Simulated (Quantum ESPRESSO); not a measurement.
**TePb (Fm-3m): phonons against volume**

Which modes of TePb drive its thermal expansion?

Method: DFT LDA, scalar-relativistic, plane waves, GBRV ultrasoft pseudopotentials, in Quantum ESPRESSO 7.5.

### 1. The starting structure

The structure is cubic, space group Fm-3m (No. 225). The conventional cell has a = 6.462 Å, b = 6.462 Å, c = 6.462 Å, α = 90.00°, β = 90.00°, γ = 90.00°. Te has 6 Pb at 3.23 Å nearest. Nearest to Pb lie 6 Te at 3.23 Å. Farther neighbours and most contacts between anions are not listed.

### 2. A first coarse run

A cheap single point shows whether the cell is a metal or an insulator and how far it is from rest; that sets the k-mesh and the occupations of what follows.

The input, probe.in:

```
&control
   calculation = 'scf'
   prefix = 'x'
   outdir = './tmp'
   pseudo_dir = './pseudo'
   tprnfor = .true.
   tstress = .true.
   verbosity = 'high'
/
&system
   ibrav = 0
   nat = 2
   ntyp = 2
   ecutwfc = 40.0
   ecutrho = 240.0
   occupations = 'smearing'
   smearing = 'gaussian'
   degauss = 0.01
/
&electrons
   conv_thr = 1.0d-07
   mixing_beta = 0.7
   electron_maxstep = 100
/
ATOMIC_SPECIES
 Te    127.6000  Te.upf
 Pb    207.2000  Pb.upf
CELL_PARAMETERS angstrom
     0.000000000    3.231000000    3.231000000
     3.231000000    0.000000000    3.231000000
     3.231000000    3.231000000    0.000000000
ATOMIC_POSITIONS crystal
 Te     0.500000000   0.500000000   0.500000000
 Pb     0.000000000   0.000000000   0.000000000
K_POINTS automatic
 6 6 6 0 0 0
```

On the command line:

```
$ OMP_NUM_THREADS=1 mpirun -n 4 pw.x -nk 4 -in probe.in > probe.out
```

Log:

```text
Program PWSCF v.7.5

     This program is part of the open-source Quantum ESPRESSO suite
     for quantum simulation of materials; please cite
         "P. Giannozzi et al., J. Phys.:Condens. Matter 21 395502 (2009);
         "P. Giannozzi et al., J. Phys.:Condens. Matter 29 465901 (2017);
         "P. Giannozzi et al., J. Chem. Phys. 152 154105 (2020);
     in publications or presentations arising from this work. More details at

     Message from routine setup:
     using ibrav=0 with symmetry is DISCOURAGED, use correct ibrav instead

     G-vector sticks info
     --------------------
     sticks:   dense  smooth     PW     G-vecs:    dense   smooth      PW
     Sum        1237     823    253                28571    15593    2637

     Using Slab Decomposition

     bravais-lattice index     =            0
     lattice parameter (alat)  =       8.6348  a.u.
     unit-cell volume          =     455.2369 (a.u.)^3
     number of atoms/cell      =            2
     number of atomic types    =            2
     number of electrons       =        20.00
     number of Kohn-Sham states=           14
     kinetic-energy cutoff     =      40.0000  Ry
     charge density cutoff     =     240.0000  Ry
     scf convergence threshold =      1.0E-07
     mixing beta               =       0.7000
     number of iterations used =            8  plain     mixing
     Exchange-correlation= SLA  PZ   NOGX NOGC
                           (   1   1   0   0   0   0   0)

     celldm(1)=   8.634771  celldm(2)=   0.000000  celldm(3)=   0.000000
     celldm(4)=   0.000000  celldm(5)=   0.000000  celldm(6)=   0.000000

     crystal axes: (cart. coord. in units of alat)
               a(1) = (   0.000000   0.707107   0.707107 )
               a(2) = (   0.707107   0.000000   0.707107 )
               a(3) = (   0.707107   0.707107   0.000000 )

     reciprocal axes: (cart. coord. in units 2 pi/alat)
               b(1) = ( -0.707107  0.707107  0.707107 )
               b(2) = (  0.707107 -0.707107  0.707107 )
               b(3) = (  0.707107  0.707107 -0.707107 )

     PseudoPot. # 1 for Te read from file:
     ./pseudo/Te.upf
     Pseudo is Ultrasoft + core correction, Zval =  6.0
     Using radial grid of  891 points,  5 beta functions with:
                l(1) =   0
                l(2) =   0
                l(3) =   1
                l(4) =   1
                l(5) =   2
     Q(r) pseudized with  6 coefficients,  rinner =    1.800   1.800   1.800
                                                       1.800   1.800

     PseudoPot. # 2 for Pb read from file:
     ./pseudo/Pb.upf
     Pseudo is Ultrasoft + core correction, Zval = 14.0
     Using radial grid of  899 points,  6 beta functions with:
                l(1) =   0
                l(2) =   0
                l(3) =   1
                l(4) =   1
                l(5) =   2
                l(6) =   2
     Q(r) pseudized with  6 coefficients,  rinner =    1.000   1.000   1.000
                                                       1.000   1.000

     atomic species   valence    mass     pseudopotential
     Te                6.00   127.60000     Te( 1.00)
     Pb               14.00   207.20000     Pb( 1.00)

     48 Sym. Ops., with inversion, found

                                    s                        frac. trans.

      isym =  1     identity

 cryst.   s( 1) = (     1          0          0      )
                  (     0          1          0      )
                  (     0          0          1      )

 cart.    s( 1) = (  1.0000000 -0.0000000  0.0000000 )
                  ( -0.0000000  1.0000000  0.0000000 )
                  ( -0.0000000  0.0000000  1.0000000 )

      isym =  2     180 deg rotation - cart. axis [0,0,1]

 cryst.   s( 2) = (     0          1         -1      )
                  (     1          0         -1      )
                  (     0          0         -1      )

 cart.    s( 2) = ( -1.0000000  0.0000000  0.0000000 )
                  (  0.0000000 -1.0000000  0.0000000 )
                  (  0.0000000 -0.0000000  1.0000000 )

      isym =  3     180 deg rotation - cart. axis [0,1,0]

 cryst.   s( 3) = (     0         -1          1      )
                  (     0         -1          0      )
                  (     1         -1          0      )

 cart.    s( 3) = ( -1.0000000 -0.0000000 -0.0000000 )
                  (  0.0000000  1.0000000 -0.0000000 )
                  (  0.0000000  0.0000000 -1.0000000 )

      isym =  4     180 deg rotation - cart. axis [1,0,0]

 cryst.   s( 4) = (    -1          0          0      )
                  (    -1          0          1      )
                  (    -1          1          0      )

 cart.    s( 4) = (  1.0000000  0.0000000 -0.0000000 )
                  ( -0.0000000 -1.0000000 -0.0000000 )
                  ( -0.0000000 -0.0000000 -1.0000000 )

      isym =  5     180 deg rotation - cart. axis [1,1,0]

 cryst.   s( 5) = (    -1          0          1      )
[...]
cart.    s( 5) = ( -0.0000000  1.0000000 -0.0000000 )
[...]
isym =  6     180 deg rotation - cart. axis [1,-1,0]

 cryst.   s( 6) = (     0         -1          0      )
[...]
cart.    s( 6) = (  0.0000000 -1.0000000 -0.0000000 )
[...]
isym =  7      90 deg rotation - cart. axis [0,0,-1]

 cryst.   s( 7) = (     0          1          0      )
[...]
cart.    s( 7) = (  0.0000000  1.0000000  0.0000000 )
[...]
isym =  8      90 deg rotation - cart. axis [0,0,1]

 cryst.   s( 8) = (     1          0         -1      )
[...]
cart.    s( 8) = ( -0.0000000 -1.0000000  0.0000000 )
[...]
isym =  9     180 deg rotation - cart. axis [1,0,1]

 cryst.   s( 9) = (    -1          1          0      )
[...]
cart.    s( 9) = (  0.0000000  0.0000000  1.0000000 )
[...]
isym = 10     180 deg rotation - cart. axis [-1,0,1]

 cryst.   s(10) = (     0          0         -1      )
[...]
cart.    s(10) = ( -0.0000000  0.0000000 -1.0000000 )
[...]
isym = 11      90 deg rotation - cart. axis [0,1,0]

 cryst.   s(11) = (     0          0          1      )
[...]
cart.    s(11) = ( -0.0000000 -0.0000000  1.0000000 )
[...]
isym = 12      90 deg rotation - cart. axis [0,-1,0]

 cryst.   s(12) = (     1         -1          0      )
[...]
cart.    s(12) = (  0.0000000 -0.0000000 -1.0000000 )
[...]
5.3571   6.7861   8.7918  11.2886  11.2887  11.7410

     occupation numbers
     1.0000   1.0000   1.0000   1.0000   1.0000   1.0000   1.0000   1.0000
     1.0000   1.0000   0.0000   0.0000   0.0000   0.0000

          k = 0.3536 0.1179-0.1179 (  1955 PWs)   bands (ev):

    -9.5201  -9.4980  -9.4868  -9.4728  -9.4702  -4.1424  -0.2645   5.1937
     5.2581   5.9096   9.2635  10.5076  10.6428  11.9848

     occupation numbers
     1.0000   1.0000   1.0000   1.0000   1.0000   1.0000   1.0000   1.0000
     1.0000   1.0000   0.0000   0.0000   0.0000   0.0000

          k =-0.2357-0.4714 0.4714 (  1942 PWs)   bands (ev):

    -9.5233  -9.5051  -9.4814  -9.4703  -9.4654  -3.4895  -1.2742   4.7869
     5.4802   5.8205   9.2339   9.5096  10.3181  13.4394

     occupation numbers
     1.0000   1.0000   1.0000   1.0000   1.0000   1.0000   1.0000   1.0000
     1.0000   1.0000   0.0000   0.0000   0.0000   0.0000

          k =-0.1179-0.3536 0.3536 (  1943 PWs)   bands (ev):

    -9.5159  -9.5088  -9.4797  -9.4707  -9.4700  -3.6734  -1.0696   4.4510
     6.1066   6.5533   8.4980   8.6889  11.0062  13.9824

     occupation numbers
     1.0000   1.0000   1.0000   1.0000   1.0000   1.0000   1.0000   1.0000
     1.0000   1.0000   0.0000   0.0000   0.0000   0.0000

          k = 0.0000-0.2357 0.2357 (  1943 PWs)   bands (ev):

[...]
occupation numbers
[...]
k = 0.4714 0.0000-0.0000 (  1948 PWs)   bands (ev):

[...]
occupation numbers
[...]
k =-0.1179-0.5893 0.5893 (  1941 PWs)   bands (ev):

[...]
occupation numbers
[...]
k =-0.0000-0.4714 0.4714 (  1935 PWs)   bands (ev):

[...]
occupation numbers
[...]
k =-0.7071 0.0000 0.0000 (  1964 PWs)   bands (ev):

    -9.5619  -9.4953  -9.4868  -9.4582  -9.4582  -3.2872  -0.3031   2.6175
[...]
occupation numbers
     1.0000   1.0000   1.0000   1.0000   1.0000   1.0000   1.0000   1.0000
[...]
k =-0.2357-0.4714 0.7071 (  1938 PWs)   bands (ev):

    -9.5315  -9.4993  -9.4848  -9.4692  -9.4655  -3.6161  -0.7740   4.0988
[...]
occupation numbers
     1.0000   1.0000   1.0000   1.0000   1.0000   1.0000   1.0000   1.0000
     1.0000   1.0000   0.0000   0.0000   0.0000   0.0000

          k =-0.1179-0.3536 0.5893 (  1944 PWs)   bands (ev):

    -9.5351  -9.5019  -9.4776  -9.4751  -9.4617  -3.2382  -1.1468   3.8000
     3.9072   6.7171   8.5181  11.5781  11.8849  13.7363

     occupation numbers
     1.0000   1.0000   1.0000   1.0000   1.0000   1.0000   1.0000   1.0000
     1.0000   1.0000   0.0000   0.0000   0.0000   0.0000

          k =-0.7071 0.2357 0.0000 (  1940 PWs)   bands (ev):

    -9.5487  -9.4951  -9.4864  -9.4679  -9.4582  -3.1733  -0.8179   2.9529
     3.7785   5.8604   9.8521  11.3977  13.0227  13.1330

     occupation numbers
     1.0000   1.0000   1.0000   1.0000   1.0000   1.0000   1.0000   1.0000
     1.0000   1.0000   0.0000   0.0000   0.0000   0.0000

     the Fermi energy is     7.4217 ev

!    total energy              =    -190.62287039 Ry
     estimated scf accuracy    <          6.2E-09 Ry
     smearing contrib. (-TS)   =      -0.00000110 Ry
     internal energy E=F+TS    =    -190.62286930 Ry

     The total energy is F=E-TS. E is the sum of the following terms:
     one-electron contribution =     -46.12748959 Ry
     hartree contribution      =      35.11658164 Ry
     xc contribution           =     -77.51375124 Ry
     ewald contribution        =    -102.09821012 Ry

     convergence has been achieved in   7 iterations

     negative rho (up, down):  1.612E-02 0.000E+00

     Forces acting on atoms (cartesian axes, Ry/au):

     atom    1 type  1   force =     0.00000000    0.00000000   -0.00000000
     atom    2 type  2   force =     0.00000000    0.00000000   -0.00000000
     The non-local contrib.  to forces
     atom    1 type  1   force =    -0.00000000   -0.00000000    0.00000000
     atom    2 type  2   force =     0.00000000   -0.00000000   -0.00000000
     The ionic contribution  to forces
     atom    1 type  1   force =    -0.00000000    0.00000000   -0.00000000
     atom    2 type  2   force =    -0.00000000   -0.00000000   -0.00000000
     The local contribution  to forces
     atom    1 type  1   force =     0.00000000    0.00000000    0.00000000
     atom    2 type  2   force =     0.00000000    0.00000000    0.00000000
     The core correction contribution to forces
     atom    1 type  1   force =     0.00000000    0.00000000    0.00000000
     atom    2 type  2   force =     0.00000000    0.00000000   -0.00000000
     The Hubbard contrib.    to forces
     atom    1 type  1   force =     0.00000000    0.00000000    0.00000000
     atom    2 type  2   force =     0.00000000    0.00000000    0.00000000
     The SCF correction term to forces
     atom    1 type  1   force =    -0.00000000    0.00000000    0.00000000
     atom    2 type  2   force =    -0.00000000    0.00000000    0.00000000

     Total force =     0.000000     Total SCF correction =     0.000000

     Computing stress (Cartesian axis) and pressure

     negative rho (up, down):  1.612E-02 0.000E+00
          total   stress  (Ry/bohr**3)                   (kbar)     P=      -18.35
  -0.00012472  -0.00000000   0.00000000          -18.35       -0.00        0.00
  -0.00000000  -0.00012472   0.00000000           -0.00      -18.35        0.00
   0.00000000   0.00000000  -0.00012472            0.00        0.00      -18.35

     kinetic stress (kbar)   6584.37     -0.00      0.00
                               -0.00   6584.37      0.00
                                0.00      0.00   6584.37

     local   stress (kbar)   3729.78     -0.00      0.00
                               -0.00   3729.78     -0.00
                                0.00     -0.00   3729.78

     nonloc. stress (kbar)    424.69      0.00     -0.00
                                0.00    424.69      0.00
                               -0.00      0.00    424.69

     hartree stress (kbar)   3782.52     -0.00      0.00
                               -0.00   3782.52      0.00
                                0.00      0.00   3782.52

     exc-cor stress (kbar)  15530.02      0.00      0.00
                                0.00  15530.02      0.00
                                0.00      0.00  15530.02

     corecor stress (kbar) -19072.40     -0.00      0.00
                               -0.00 -19072.40      0.00
                                0.00      0.00 -19072.40

     ewald   stress (kbar) -10997.33      0.00      0.00
                                0.00 -10997.33      0.00
                                0.00      0.00 -10997.33

     hubbard stress (kbar)      0.00      0.00      0.00
                                0.00      0.00      0.00
                                0.00      0.00      0.00

     DFT-D   stress (kbar)      0.00      0.00      0.00
[...]
XDM     stress (kbar)      0.00      0.00      0.00
[...]
dft-nl  stress (kbar)      0.00      0.00      0.00
                                0.00      0.00      0.00
                                0.00      0.00      0.00

     TS-vdW  stress (kbar)      0.00      0.00      0.00
                                0.00      0.00      0.00
                                0.00      0.00      0.00

     MDB     stress (kbar)      0.00      0.00      0.00
                                0.00      0.00      0.00
                                0.00      0.00      0.00

     3D-RISM stress (kbar)      0.00      0.00      0.00
                                0.00      0.00      0.00
                                0.00      0.00      0.00

     Writing all to output data dir ./tmp/x.save/ :
     XML data file, charge density, pseudopotentials, collected wavefunctions

   JOB DONE.
```

Run time: 3.4 s. Hardware: 4 MPI ranks of Arm Neoverse V1, shared host; 13 s of CPU time.

Numbers from this step:

- volume per atom: 33.73 Å³
- pressure: -1.835 GPa
- gap on the k-mesh: 0.6234 eV

The start is under -1.8 GPa at this level and looks like an insulator or semiconductor on this mesh.

(Continued in part 2 of 8.)

[Logs are printed without paths, hosts, clocks, repeated set-up lines and the standing remarks that a program may print on its own settings, such as how far it seeks lower states.]

[Hosts, paths, dates, database ids (printed as entryN), source tags and the programs' standing remarks are cut or masked in the printed files.]

[A step with changed settings may run another functional than the one named; its input shows which.]

[Pressures of single members of a volume series are the stress at the run's cutoff; with an incomplete basis they can lie off −dE/dV of the same runs, and they are not shown converged.]
